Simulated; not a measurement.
# Cs2SnI6 (Fm-3m): converging the G0W0 gap, part 2 of 2

Aim: see how the G0W0 gap of Cs2SnI6 (Fm-3m) on PBE moves with empty bands and screening cutoff, and what each rung costs.

G0W0 on PBE, plane waves, PAW. Known limits of the many-body steps: not at the basis limit; no spin-orbit coupling; coarse k mesh.

So far. Step 4 (1029 empty bands, screening to 110 eV): Against the run with 2×2×2 mesh, 478 empty bands, screening to 66 eV, the gap moves by −0.04 eV.

## 5. Changing the frequency model: 2×2×2 mesh, 1029 empty bands, screening to 110 eV, plasmon pole

A plasmon pole stands in for the full frequency dependence of the screening; this run shows what that costs in accuracy.

Input file input.yaml:

```yaml
crystal:
  lattice:
    - [0.0, 5.8138, 5.8138]
    - [5.8138, 0.0, 5.8138]
    - [5.8138, 5.8138, 0.0]
  atoms:
    - { symbol: Cs, position: [0.25, 0.25, 0.25] }
    - { symbol: Cs, position: [0.75, 0.75, 0.75] }
    - { symbol: Sn, position: [0.0, 0.0, 0.0] }
    - { symbol: I, position: [0.75464, 0.24536, 0.24536] }
    - { symbol: I, position: [0.24536, 0.75464, 0.24536] }
    - { symbol: I, position: [0.24536, 0.75464, 0.75464] }
    - { symbol: I, position: [0.75464, 0.24536, 0.75464] }
    - { symbol: I, position: [0.24536, 0.24536, 0.75464] }
    - { symbol: I, position: [0.75464, 0.75464, 0.24536] }
kpoints:
  mp_grid: { grid: [2, 2, 2] }
hamiltonian:
  xc: pbe
scf:
  occupations: { method: fixed }
gw:
  n_empty_bands: 1029
  ecut_chi: 110.0
  qp_bands: [v3, c3]
  qp_kpoints: band_edges
  screening: { model: godby_needs }
```

Command:

```sh
$ dft run input.yaml --threads 3 --pin off --max-ram 64512MiB --backend cuda --events-out ev --progress --plain --runs-dir out --devices 1 --max-vram 24GiB  # rebuilt from the run's record
```

Numbers of over 12 decimals in the logs are rounded to 6 here.

The program printed:

```text
GPUs: using 1 of 1 available (devices: 1).
[...]
GPU FFT provider: cuFFT
GPU libraries: cuBLAS 13.8.2, cuFFT 12.4.0, cuSOLVER 12.3.4
Crystal: 9 atoms, lattice volume = 393.016 Å³
Basis set: ecut = 420 eV, 7727 PW (Γ)
Bands: 81, of which v1, the nominal top of the filled ones, is band 67 counted from 1 (66 counted from 0)
Symmetry: 48 space group operations
[...]
k-points: 3 of 8
[...]
1    66      4.4010   -17.6051     1.9939   -14.7741  0.7779     3.5582     3.5638  root
[...]
2    67      4.6622   -17.7846     2.1011   -14.7907  0.7805     3.7635     3.7695  root
     2    68      6.1632   -11.6869    -3.0464   -15.1930  0.7861     6.6230     6.6229  root
     2    69      9.2347    -8.1777    -4.1074   -12.7020  0.8046     9.6569     9.6516  root
     2    70      9.2347    -8.1777    -4.1074   -12.7020  0.8046     9.6569     9.6516  root
[key lines of the parts left out:]
SCF converged after 7 iterations
Free energy (F): -62451.183874 eV
Fermi energy:    4.690646 eV
```

Run time: 14 s. Hardware: 1 × NVIDIA H100 80GB HBM3 (shared by 3 runs) with 3 threads of AMD EPYC 7R13 (Zen 3), shared host; peak memory 2.9 GiB.

Numbers from this step:

| Item | Value |
| --- | --- |
| bands summed | 1096 |
| plasmon-pole fit frequency | 21.68 eV |
| RPA ε∞ on this mesh (eigenvalues) | 11.53, 11.53, 11.53 |
| plane waves in the screening matrix | 965 |
| G0W0 gap on the mesh | 1.302 eV |
| k of the valence top | 0, 0, 0 |
| k of the conduction bottom | 0, 0, 0 |
| starting gap on the mesh | 0.1424 eV |
| least direct G0W0 gap on the computed points | 1.302 eV |

Against the run with 2×2×2 mesh, 1029 empty bands, screening to 110 eV, the gap moves by +0.35 eV.

## 6. Changing the files and raising the bands: 2×2×2 mesh, 1526 empty bands, screening to 143 eV, hard PAW files

Other atomic data (hard PAW) test the pseudisation: the cutoff goes from 420 to 640 eV and the valence electrons from 134 to 142, which opens shells that were frozen. Bands and screening cutoff change too, so the step is no clean test of the files.

Edit input.yaml of step 5 so:

```diff
@@ -19,2 +19,3 @@
   xc: pbe
+  pseudopotentials: { kind: paw, source: dft }
 scf:
@@ -22,6 +23,6 @@
 gw:
-  n_empty_bands: 1029
-  ecut_chi: 110.0
+  n_empty_bands: 1526
+  ecut_chi: 143.0
   qp_bands: [v3, c3]
   qp_kpoints: band_edges
-  screening: { model: godby_needs }
+  screening: { model: contour_deformation }
```

The program printed:

```text
GPUs: using 1 of 1 available (devices: 1).
[...]
GPU FFT provider: cuFFT
GPU libraries: cuBLAS 13.8.2, cuFFT 12.4.0, cuSOLVER 12.3.4
Crystal: 9 atoms, lattice volume = 393.016 Å³
Basis set: ecut = 640 eV, 14331 PW (Γ)
Bands: 86, of which v1, the nominal top of the filled ones, is band 71 counted from 1 (70 counted from 0)
Symmetry: 48 space group operations
[...]
k-points: 3 of 8
[...]
2    70      4.2141   -17.4734     1.7251   -15.1648  0.6575     3.5247     3.6306  root ?
     2    71      4.8261   -17.7809     2.2858   -14.7853  0.6659     3.9022     4.1163  root ?
     2    72      6.3276   -11.6872    -3.3244   -15.1934  0.6756     6.5144     6.5094  root
     2    73      9.3989    -8.1539    -4.2897   -12.6764  0.6748     9.6409     9.6317  root
     2    74      9.3989    -8.1539    -4.2897   -12.6764  0.6748     9.6409     9.6317  root
[key lines of the parts left out:]
SCF converged after 9 iterations
Free energy (F): -66218.522615 eV
Fermi energy:    4.854571 eV
```

Wall time 19 s (1 × NVIDIA H100 80GB HBM3 (shared by 3 runs) with 3 threads); peak memory 4.5 GiB; 35 s of CPU time.

Numbers from this step:

| Property | Result |
| --- | --- |
| bands summed | 1597 |
| RPA ε∞ on this mesh (eigenvalues) | 11.55, 11.55, 11.55 |
| plane waves in the screening matrix | 1471 |
| G0W0 gap on the mesh | 0.9282 eV |
| k of the valence top | 0, 0, 0 |
| k of the conduction bottom | 0, 0, 0 |
| starting gap on the mesh | 0.1424 eV |
| least direct G0W0 gap on the computed points | 0.9282 eV |

Against the run with 2×2×2 mesh, 1029 empty bands, screening to 110 eV, the gap moves by −0.03 eV.

## 7. Side by side

Times are wall times on 1 × NVIDIA H100 80GB HBM3 (shared by 3 runs) with 3 threads of AMD EPYC 7R13 (Zen 3), shared host, good to a factor of about two.

```csv
mesh,files,frequency,bands summed,cutoff (eV),start (eV),G0W0 (eV),time,host memory (GiB)
2×2×2,default PAW,contour deformation,236,33,0.142,0.950,8 s,1.3
2×2×2,default PAW,contour deformation,545,66,0.142,0.992,10 s,1.7
2×2×2,default PAW,contour deformation,1096,110,0.142,0.955,10 s,2.6
2×2×2,default PAW,plasmon pole,1096,110,0.142,1.302,14 s,2.9
2×2×2,hard PAW,contour deformation,1597,143,0.142,0.928,19 s,4.5
```

How the two edges are built up, in eV (the quasiparticle level is the starting level plus Σx plus Σc less Vxc):

```csv
run,edge,start,Σx,Σc,Vxc,Z,QP
236 bands,valence top,4.69,-17.87,2.79,-14.87,0.67,4.48
236 bands,conduction bottom,4.83,-10.34,-2.42,-13.35,0.69,5.43
545 bands,valence top,4.69,-17.87,2.50,-14.87,0.67,4.19
545 bands,conduction bottom,4.83,-10.34,-2.67,-13.35,0.68,5.18
1096 bands,valence top,4.69,-17.87,2.34,-14.87,0.67,4.03
1096 bands,conduction bottom,4.83,-10.34,-2.87,-13.35,0.68,4.98
```

## 8. Summary of results

```json
{"236 bands, 33 eV": "0.950 eV", "545 bands, 66 eV": "0.992 eV", "1096 bands, 110 eV": "0.955 eV", "mesh and start": "2×2×2, PBE"}
```

What this shows: From 236 to 1096 bands the gap moves by +0.01 eV. Σc changes by −0.45 eV at the valence top and −0.45 eV at the conduction bottom, so the levels themselves move more than the gap between them. The gap turns back along the series, so no limit is drawn from it. The plasmon-pole model gives +0.35 eV against contour deformation, 43 % of the correction, and saved no time in this program. With hard PAW files and 1597 bands the gap is 0.93 eV. The 2×2×2 mesh is coarse for this cell (its supercell is 16 Å along the shortest edge). The RPA ε∞ on it, from the PBE start, is 11.53; such meshes misread the long-range screening, most where the gap is narrow. The many-body steps are scalar-relativistic: spin-orbit coupling is not in them. The program marks a band-edge row as in doubt, so the gap is less sure than its digits.

[Paths, hosts, dates, memory and timing lines, banners, echoed tables and standing remarks are left out of the program output.]

[Logs are printed without paths, hosts, clocks, repeated set-up lines and the standing remarks that a program may print on its own settings, such as how far it seeks lower states.]

[Runs of the session that timed out or met a known fault of the program may be left out.]

[Cells called generated may have been cut or substituted from an entry of the Crystallography Open Database or the Materials Project.]

[Hosts, paths, dates, database ids (printed as entryN), source tags and the programs' standing remarks are cut or masked in the printed files.]
